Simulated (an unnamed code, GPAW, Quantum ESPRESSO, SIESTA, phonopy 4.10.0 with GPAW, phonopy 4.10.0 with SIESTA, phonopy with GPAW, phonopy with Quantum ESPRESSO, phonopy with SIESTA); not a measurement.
# PbSe (Clausthalite): modes at Γ in several programs, part 2 of 2

Is this structure of PbSe (Clausthalite) stable at the zone centre, and do the programs agree?

Quantum ESPRESSO 7.5; DFT LDA, plane waves, GBRV ultrasoft pseudopotentials (first level; the others are named where they enter).

So far, highest optical zone-centre mode (no LO-TO term) (cm⁻¹): step 5 (from forces to phonons, Quantum ESPRESSO LDA (own cell)) 56.2.

### 8. Force constants by phonopy, GPAW LDA (own cell)

Level of this step: DFT LDA, scalar-relativistic, plane waves, GPAW PAW setups (phonopy 4.10.0 with GPAW).

Contents of phonons.py:

```python
import numpy as np
import phonopy

ph = phonopy.load('phonopy_disp.yaml', produce_fc=False, is_nac=False)
f = np.load('forces.npy')
ph.forces = f - f.mean(axis=1, keepdims=True)
ph.produce_force_constants()
ph.symmetrize_force_constants()
ph.run_qpoints([[0, 0, 0]])
print('THz', np.round(ph.qpoints.frequencies[0], 3))
ph.set_irreps([0, 0, 0], degeneracy_tolerance=0.05)
ph.show_irreps()
```

The run is started by

```bash
$ python phonons.py
```

The program printed:

```text
THz [0.    0.    0.    1.621 1.621 1.621]

-------------------------------
  Irreducible representations
-------------------------------
q-point: [0. 0. 0.]
Point group: m-3m
Point group at q-point: m-3m

Original rotation matrices:

     1         2         3         4         5         6
 --------  --------  --------  --------  --------  --------
  1  0  0  -1  0  0   1  1  1  -1 -1 -1   0  1  0   0 -1  0
  0  1  0   0 -1  0   0  0 -1   0  0  1   1  0  0  -1  0  0
  0  0  1   0  0 -1  -1  0  0   1  0  0  -1 -1 -1   1  1  1

     7         8         9        10        11        12
 --------  --------  --------  --------  --------  --------
  0  0 -1   0  0  1  -1 -1 -1   1  1  1   0 -1  0   0  1  0
  1  1  1  -1 -1 -1   0  0  1   0  0 -1  -1  0  0   1  0  0
  0 -1  0   0  1  0   0  1  0   0 -1  0   0  0 -1   0  0  1

    13        14        15        16        17        18
 --------  --------  --------  --------  --------  --------
  0  0  1   0  0 -1  -1  0  0   1  0  0   0  0  1   0  0 -1
 -1 -1 -1   1  1  1   0 -1  0   0  1  0   1  0  0  -1  0  0
  1  0  0  -1  0  0   1  1  1  -1 -1 -1   0  1  0   0 -1  0

    19        20        21        22        23        24
 --------  --------  --------  --------  --------  --------
 -1  0  0   1  0  0  -1 -1 -1   1  1  1   0 -1  0   0  1  0
  1  1  1  -1 -1 -1   0  1  0   0 -1  0   0  0 -1   0  0  1
  0  0 -1   0  0  1   1  0  0  -1  0  0   1  1  1  -1 -1 -1

    25        26        27        28        29        30
 --------  --------  --------  --------  --------  --------
  0  1  0   0 -1  0   0  0 -1   0  0  1   1  0  0  -1  0  0
 -1 -1 -1   1  1  1   0 -1  0   0  1  0   0  0  1   0  0 -1
  0  0  1   0  0 -1  -1  0  0   1  0  0  -1 -1 -1   1  1  1

    31        32        33        34        35        36
 --------  --------  --------  --------  --------  --------
  1  1  1  -1 -1 -1   0  1  0   0 -1  0   0  0 -1   0  0  1
[...]
37        38        39        40        41        42
 --------  --------  --------  --------  --------  --------
[...]
43        44        45        46        47        48
 --------  --------  --------  --------  --------  --------
[...]
Transformation matrix:

 0.000  0.500  0.500
 0.500  0.000  0.500
 0.500  0.500  0.000

Rotation matrices after transformation matrix:

     E         i        C4        S4       C4^2       sgh
 --------  --------  --------  --------  --------  --------
[...]
C4        S4       C4^2       sgh       C2        sgd
 --------  --------  --------  --------  --------  --------
[...]
C4^2       sgh       C2        sgd       C3        S6
 --------  --------  --------  --------  --------  --------
[...]
C2        sgd       C3        S6        C4        S4
 --------  --------  --------  --------  --------  --------
[...]
C3        S6        C2        sgd       C3        S6
 --------  --------  --------  --------  --------  --------
[...]
C4        S4        C3        S6        C4        S4
 --------  --------  --------  --------  --------  --------
[...]
0  1  0   0 -1  0   0  0  1   0  0 -1   0  0  1   0  0 -1
  1  0  0  -1  0  0   1  0  0  -1  0  0   0 -1  0   0  1  0

    C3        S6        C2        sgd       C3        S6
 --------  --------  --------  --------  --------  --------
  0 -1  0   0  1  0  -1  0  0   1  0  0   0 -1  0   0  1  0
  0  0  1   0  0 -1   0  0  1   0  0 -1   0  0 -1   0  0  1
 -1  0  0   1  0  0   0  1  0   0 -1  0   1  0  0  -1  0  0

    C2        sgd       C3        S6        C4        S4
 --------  --------  --------  --------  --------  --------
 -1  0  0   1  0  0   0  1  0   0 -1  0   1  0  0  -1  0  0
  0  0 -1   0  0  1   0  0 -1   0  0  1   0  0 -1   0  0  1
  0 -1  0   0  1  0  -1  0  0   1  0  0   0  1  0   0 -1  0

Character table:

  1 (  -0.000): T1u
    ( 3,   0.0) ( 3, 180.0) ( 1,   0.0) ( 1, 180.0) ( 1, 180.0) ( 1,   0.0)
    ( 1,   0.0) ( 1, 180.0) ( 1, 180.0) ( 1,   0.0) ( 1, 180.0) ( 1,   0.0)
    ( 1, 180.0) ( 1,   0.0) ( 1, 180.0) ( 1,   0.0) ( 0,   0.0) ( 0,   0.0)
    ( 1, 180.0) ( 1,   0.0) ( 0,   0.0) ( 0,   0.0) ( 1,   0.0) ( 1, 180.0)
    ( 0,   0.0) ( 0,   0.0) ( 1, 180.0) ( 1,   0.0) ( 0,   0.0) ( 0,   0.0)
    ( 1,   0.0) ( 1, 180.0) ( 0,   0.0) ( 0,   0.0) ( 1,   0.0) ( 1, 180.0)
    ( 0,   0.0) ( 0,   0.0) ( 1, 180.0) ( 1,   0.0) ( 0,   0.0) ( 0,   0.0)
    ( 1, 180.0) ( 1,   0.0) ( 0,   0.0) ( 0,   0.0) ( 1,   0.0) ( 1, 180.0)

  4 (   1.621): T1u
    ( 3,   0.0) ( 3, 180.0) ( 1,   0.0) ( 1, 180.0) ( 1, 180.0) ( 1,   0.0)
    ( 1,   0.0) ( 1, 180.0) ( 1, 180.0) ( 1,   0.0) ( 1, 180.0) ( 1,   0.0)
    ( 1, 180.0) ( 1,   0.0) ( 1, 180.0) ( 1,   0.0) ( 0,   0.0) ( 0,   0.0)
    ( 1, 180.0) ( 1,   0.0) ( 0,   0.0) ( 0,   0.0) ( 1,   0.0) ( 1, 180.0)
    ( 0,   0.0) ( 0,   0.0) ( 1, 180.0) ( 1,   0.0) ( 0,   0.0) ( 0,   0.0)
    ( 1,   0.0) ( 1, 180.0) ( 0,   0.0) ( 0,   0.0) ( 1,   0.0) ( 1, 180.0)
    ( 0,   0.0) ( 0,   0.0) ( 1, 180.0) ( 1,   0.0) ( 0,   0.0) ( 0,   0.0)
    ( 1, 180.0) ( 1,   0.0) ( 0,   0.0) ( 0,   0.0) ( 1,   0.0) ( 1, 180.0)
```

Numbers from this step:

```
highest optical zone-centre mode (no LO-TO term) : 54.06 cm⁻¹
lowest optical zone-centre mode                  : 54.06 cm⁻¹
```

No LO-TO term; unit eigenvectors of the mass-weighted matrix. Modes at Γ, with each element's share of the kinetic energy:

| mode | frequency (cm⁻¹) | symmetry | Pb % | Se % |
| --- | --- | --- | --- | --- |
| 1 | 0.0 | T1u | 72 | 28 |
| 2 | 0.0 | T1u | 72 | 28 |
| 3 | 0.0 | T1u | 72 | 28 |
| 4 | 54.1 | T1u | 28 | 72 |
| 5 | 54.1 | T1u | 28 | 72 |
| 6 | 54.1 | T1u | 28 | 72 |

The highest optical mode goes from 56.2 cm⁻¹ in the first level to 54.1 cm⁻¹, in a cell 0.2 % smaller.

### 9. The two compared: Quantum ESPRESSO LDA GBRV ultrasoft 40 (own cell) and GPAW LDA 600 (own cell)

Modes are matched by rank at each shared wavevector, so modes of unlike symmetry can be paired where their order differs.

Worked out from the results:

```
root-mean-square difference : 2.15 cm⁻¹
largest difference          : 2.15 cm⁻¹
```

Mode numbers are those of the first run; the acoustic modes at Γ are left out. Frequencies side by side, by row:

| q (reciprocal lattice) | mode | Quantum ESPRESSO LDA GBRV ultrasoft 40 (own cell) (cm⁻¹) | GPAW LDA 600 (own cell) (cm⁻¹) |
| --- | --- | --- | --- |
| 0 0 0 | 4 | 56.21 | 54.06 |
| 0 0 0 | 5 | 56.21 | 54.06 |
| 0 0 0 | 6 | 56.21 | 54.06 |

The largest difference on the solved modes is 2.1 cm⁻¹, 3.8 % of the first level's highest frequency.

### 10. Relaxing the cell, SIESTA LDA DZP

A level has its own equilibrium cell, which is sought here; levels that aren't relaxed below take the first one's cell. Strictly confined atomic orbitals (DZP) keep the basis small; forces then carry an error of the basis and a ripple from the real-space grid.

This step: DFT LDA, numerical atomic orbitals (DZP), PseudoDojo norm-conserving pseudopotentials converted to PSML (SIESTA 5.4.2).

Contents of relax.py:

```python
import os
import numpy as np
from ase.io import read, write
from ase.units import Rydberg
from ase.calculators.siesta import Siesta
from ase.calculators.siesta.parameters import Species
from ase.constraints import FixSymmetry
from ase.optimize import BFGS
from ase.filters import FrechetCellFilter

def calculator(label):
    return Siesta(label='siesta', directory=label, command='mpirun -n 4 siesta < PREFIX.fdf > PREFIX.out', xc='PW92', basis_set='DZP',
                  energy_shift=0.005 * Rydberg, mesh_cutoff=800 * Rydberg, spin='non-polarized', pseudo_path=os.path.abspath('pseudo'), symlink_pseudos=True,
                  species=[Species(symbol=e, basis_set='DZP', pseudopotential=e + '.psml') for e in ['Pb', 'Se']],
                  fdf_arguments={'kgrid.MonkhorstPack': ['10 0 0 0.0', '0 10 0 0.0', '0 0 10 0.0'], 'SCF.DM.Tolerance': 1e-6, 'MaxSCFIterations': 200, 'SCF.MustConverge': True,
                                 'ElectronicTemperature': '0.1 eV', 'SCF.Mixer.Weight': 0.2, 'SCF.Mixer.History': 8, 'Diag.ParallelOverK': True,
                                 'Grid.CellSampling': ['0.5 0.5 0.0', '0.5 0.0 0.5', '0.0 0.5 0.5']})

atoms = read('POSCAR')
atoms.set_constraint(FixSymmetry(atoms, symprec=1e-3))
atoms.calc = calculator('relax')
opt = BFGS(FrechetCellFilter(atoms), trajectory='relax.traj')
if not opt.run(fmax=0.002, steps=80):
    raise RuntimeError('relaxation not converged')
print('cell', atoms.cell.cellpar().round(4), 'volume per atom', round(atoms.get_volume() / len(atoms), 4))
```

Contents of POSCAR:

```
Pb Se
 1.0000000000000000
     0.0000000000000000    3.0182133000000002    3.0182133000000011
     3.0182133000000011    0.0000000000000000    3.0182133000000011
     3.0182133000000011    3.0182133000000007    0.0000000000000000
 Pb  Se 
   1   1
Direct
  0.0000000000000000  0.0000000000000000  0.0000000000000000
  0.4999999999999999  0.5000000000000001  0.4999999999999999
```

The run is started by

```bash
$ python relax.py
```

The program printed:

```text
[clock times left out]
Step          Energy          fmax
BFGS:    0    -5209.241866        0.320908
BFGS:    1    -5209.245729        0.241452
BFGS:    2    -5209.250747        0.004438
BFGS:    3    -5209.250748        0.000023
cell [ 4.3087  4.3087  4.3087 60.     60.     60.    ] volume per atom 28.2801
```

Hardware: 4 MPI ranks of Arm Neoverse V2, shared host.

Relaxation path:

| step | energy less that of the first step (eV) | volume (Å³) |
| --- | --- | --- |
| 1 | 0.0000 | 54.99 |
| 2 | -0.0039 | 55.37 |
| 3 | -0.0089 | 56.54 |
| 4 | -0.0089 | 56.56 |

| conventional cell, symmetrised | before | after | change |
| --- | --- | --- | --- |
| a (Å) | 6.036 | 6.093 | +0.9 % |
| b (Å) | 6.036 | 6.093 | +0.9 % |
| c (Å) | 6.036 | 6.093 | +0.9 % |
| volume (Å³/atom) | 27.49 | 28.28 | +2.9 % |

The relaxed structure:

```
CELL_PARAMETERS angstrom
0.00000 3.04668 3.04668
3.04668 0.00000 3.04668
3.04668 3.04668 0.00000
ATOMIC_POSITIONS crystal
Pb 0.00000 0.00000 0.00000
Se 0.50000 0.50000 0.50000
```

Numbers from this step:

- volume per atom: 28.28 Å³

Its volume is 2.9 % above that of the first level.

### 11. Displaced cells, SIESTA LDA DZP (own cell)

Contents of forces.py:

```python
import os
import numpy as np
from ase.io import read, write
from ase.units import Rydberg
from ase.calculators.siesta import Siesta
from ase.calculators.siesta.parameters import Species
from glob import glob

def calculator(label):
    return Siesta(label='siesta', directory=label, command='mpirun -n 4 siesta < PREFIX.fdf > PREFIX.out', xc='PW92', basis_set='DZP',
                  energy_shift=0.005 * Rydberg, mesh_cutoff=800 * Rydberg, spin='non-polarized', pseudo_path=os.path.abspath('pseudo'), symlink_pseudos=True,
                  species=[Species(symbol=e, basis_set='DZP', pseudopotential=e + '.psml') for e in ['Pb', 'Se']],
                  fdf_arguments={'kgrid.MonkhorstPack': ['10 0 0 0.0', '0 10 0 0.0', '0 0 10 0.0'], 'SCF.DM.Tolerance': 1e-6, 'MaxSCFIterations': 200, 'SCF.MustConverge': True,
                                 'ElectronicTemperature': '0.1 eV', 'SCF.Mixer.Weight': 0.2, 'SCF.Mixer.History': 8, 'Diag.ParallelOverK': True,
                                 'Grid.CellSampling': ['0.5 0.5 0.0', '0.5 0.0 0.5', '0.0 0.5 0.5']})

forces = []
for name in sorted(glob('POSCAR-*')):
    atoms = read(name, format='vasp')
    atoms.calc = calculator(name.replace('POSCAR', 'disp'))
    forces.append(atoms.get_forces())
    print(name, 'energy', round(atoms.get_potential_energy(), 6), 'eV  largest force', round(float(abs(forces[-1]).max()), 5), 'eV/A', flush=True)
np.save('forces.npy', np.array(forces))
```

Contents of POSCAR:

```
Pb Se
 1.0000000000000000
     0.0000000000000000    3.0466823999999999    3.0466824000000003
     3.0466823999999999    0.0000000000000000    3.0466823999999999
     3.0466823999999999    3.0466823999999995    0.0000000000000000
 Pb  Se 
   1   1
Direct
  0.0000000000000000  0.0000000000000000  0.0000000000000000
  0.5000000000000000  0.4999999999999998  0.5000000000000001
```

Contents of displace.py:

```python
import phonopy
from phonopy.interface.calculator import read_crystal_structure, write_supercells_with_displacements

cell, info = read_crystal_structure('POSCAR', interface_mode='vasp')
ph = phonopy.Phonopy(cell, supercell_matrix=[1, 1, 1], primitive_matrix='P')
ph.generate_displacements(distance=0.02)
write_supercells_with_displacements('vasp', ph.supercell, ph.supercells_with_displacements)
ph.save('phonopy_disp.yaml')
print(len(ph.supercells_with_displacements), 'displaced supercells of', len(ph.supercell), 'atoms')
```

The run is started by

```bash
$ python displace.py
$ python forces.py
```

The program printed:

```text
POSCAR-001 energy -5209.249304 eV  largest force 0.02256 eV/A
POSCAR-002 energy -5209.249303 eV  largest force 0.02263 eV/A
```

Worked out from the results:

```
net force left over, by displaced cell : 2.00e-5, 9.00e-5 eV/Å
```

The largest force component is 0.023 eV/Å.

### 12. Force constants by phonopy, SIESTA LDA DZP (own cell)

phonons.py is that of step 8.

The run is started by

```bash
$ python phonons.py
```

The program printed:

```text
THz [-0.    -0.     0.     2.612  2.612  2.612]

-------------------------------
  Irreducible representations
-------------------------------
q-point: [0. 0. 0.]
Point group: m-3m
Point group at q-point: m-3m

Original rotation matrices:

     1         2         3         4         5         6
 --------  --------  --------  --------  --------  --------
  1  0  0  -1  0  0   1  1  1  -1 -1 -1   0  1  0   0 -1  0
  0  1  0   0 -1  0   0  0 -1   0  0  1   1  0  0  -1  0  0
  0  0  1   0  0 -1  -1  0  0   1  0  0  -1 -1 -1   1  1  1

     7         8         9        10        11        12
 --------  --------  --------  --------  --------  --------
[...]
13        14        15        16        17        18
 --------  --------  --------  --------  --------  --------
[...]
37        38        39        40        41        42
[...]
43        44        45        46        47        48
[...]
Transformation matrix:

 0.000  0.500  0.500
 0.500  0.000  0.500
 0.500  0.500  0.000

[...]
C4        S4       C4^2       sgh       C2        sgd
[...]
C4^2       sgh       C2        sgd       C3        S6
[...]
C2        sgd       C3        S6        C4        S4
[...]
C3        S6        C2        sgd       C3        S6
[...]
C4        S4        C3        S6        C4        S4
[...]
C3        S6        C2        sgd       C3        S6
 --------  --------  --------  --------  --------  --------
[...]
C2        sgd       C3        S6        C4        S4
 --------  --------  --------  --------  --------  --------
[...]
0  0 -1   0  0  1   0  0 -1   0  0  1   0  0 -1   0  0  1
  0 -1  0   0  1  0  -1  0  0   1  0  0   0  1  0   0 -1  0

Character table:

  1 (   0.000): T1u
    ( 3,   0.0) ( 3, 180.0) ( 1,   0.0) ( 1, 180.0) ( 1, 180.0) ( 1,   0.0)
    ( 1,   0.0) ( 1, 180.0) ( 1, 180.0) ( 1,   0.0) ( 1, 180.0) ( 1,   0.0)
    ( 1, 180.0) ( 1,   0.0) ( 1, 180.0) ( 1,   0.0) ( 0,   0.0) ( 0,   0.0)
[...]
4 (   2.612): T1u
[...]
( 0,   0.0) ( 0,   0.0) ( 1, 180.0) ( 1,   0.0) ( 0,   0.0) ( 0,   0.0)
    ( 1, 180.0) ( 1,   0.0) ( 0,   0.0) ( 0,   0.0) ( 1,   0.0) ( 1, 180.0)
```

Numbers from this step:

* highest optical zone-centre mode (no LO-TO term): 87.12 cm⁻¹
* lowest optical zone-centre mode: 87.12 cm⁻¹

No LO-TO term; unit eigenvectors of the mass-weighted matrix. Modes at Γ, with each element's share of the kinetic energy:

| mode | frequency (cm⁻¹) | symmetry | Pb % | Se % |
| --- | --- | --- | --- | --- |
| 1 | 0.0 | T1u | 72 | 28 |
| 2 | 0.0 | T1u | 72 | 28 |
| 3 | 0.0 | T1u | 72 | 28 |
| 4 | 87.1 | T1u | 28 | 72 |
| 5 | 87.1 | T1u | 28 | 72 |
| 6 | 87.1 | T1u | 28 | 72 |

The highest optical mode goes from 56 cm⁻¹ in the first level to 87 cm⁻¹, in a cell 2.9 % larger, far more than the cell should explain.

### 13. The two compared: Quantum ESPRESSO LDA GBRV ultrasoft 40 (own cell) and SIESTA LDA DZP (own cell)

Worked out from the results:

```
root-mean-square difference : 30.91 cm⁻¹
largest difference          : 30.91 cm⁻¹
```

Optical modes, paired by symmetry label. Frequencies side by side, by row:

| q (reciprocal lattice) | mode | Quantum ESPRESSO LDA GBRV ultrasoft 40 (own cell) (cm⁻¹) | SIESTA LDA DZP (own cell) (cm⁻¹) |
| --- | --- | --- | --- |
| 0 0 0 | 4 | 56.21 | 87.12 |
| 0 0 0 | 5 | 56.21 | 87.12 |
| 0 0 0 | 6 | 56.21 | 87.12 |

The largest difference on the solved modes is 30.9 cm⁻¹, 55 % of the first level's highest frequency, on a mode that goes from 56 to 87 cm⁻¹. With one functional a miss of this size is no scatter between programs: it points to the atomic-orbital basis or the pseudopotentials of the second run.

### 14. All levels side by side

Results are set side by side.

Optical modes at the zone centre, no LO-TO term. Levels:

| level | volume (Å³/atom) | highest (cm⁻¹) | median (cm⁻¹) | lowest optical (cm⁻¹) | imaginary modes |
| --- | --- | --- | --- | --- | --- |
| Quantum ESPRESSO LDA GBRV ultrasoft 40 (own cell) | 27.5 | 56.2 | 56.2 | 56.2 | 0 |
| GPAW LDA 600 (own cell) | 27.45 | 54.1 | 54.1 | 54.1 | 0 |
| SIESTA LDA DZP (own cell) | 28.28 | 87.1 | 87.1 | 87.1 | 0 |

The highest mode spans 54.1 to 87.1 cm⁻¹ over the rows.

### 15. What came out

```
space group after relaxation                                                       : Fm-3m
highest and lowest optical mode, Quantum ESPRESSO LDA GBRV ultrasoft 40 (own cell) : 56 and 56 cm⁻¹
highest and lowest optical mode, GPAW LDA 600 (own cell)                           : 54 and 54 cm⁻¹
highest and lowest optical mode, SIESTA LDA DZP (own cell)                         : 87 and 87 cm⁻¹
highest optical zone-centre mode (no LO-TO term) (first level)                     : 56.2 cm⁻¹
```

What this shows: With Quantum ESPRESSO LDA the optical modes of PbSe (Clausthalite) at the zone centre lie at 56 cm⁻¹, so it is stable at Γ. Without the LO-TO term the highest polar mode is the transverse one. Each in its own relaxed cell, GPAW LDA 600 misses Quantum ESPRESSO LDA GBRV ultrasoft 40 by 3.8 %, and SIESTA LDA DZP, the farthest, misses it by 55 % of its highest frequency (root mean square). GPAW LDA 600 (own cell) and SIESTA LDA DZP (own cell) stand 59 % apart by the same measure. Where modes are paired by rank, a crossing of modes can hide larger changes than these shares show. No row of the table has an imaginary mode at the zone centre; other wavevectors were not solved. No LO-TO term was added to the displaced-cell results, so polar modes near Γ lack their splitting. These are harmonic frequencies at zero temperature: anharmonic shifts and linewidths and thermal expansion are left out. Spin-orbit coupling is left out, which can matter for the heavy elements here. The unnamed code's run uses PAW files made for PBE under another functional. The electrons are smeared by 0.1 eV in the forces, which acts like an electron temperature; in a metal or semimetal, modes can move by several per cent with it and with the k mesh.

[Host names and launcher messages were left out of these logs when they were recorded.]

[Logs are printed without paths, hosts, clocks, repeated set-up lines and the standing remarks that a program may print on its own settings, such as how far it seeks lower states.]

[Hosts, paths, dates, database ids (printed as entryN), source tags and the programs' standing remarks are cut or masked in the printed files.]
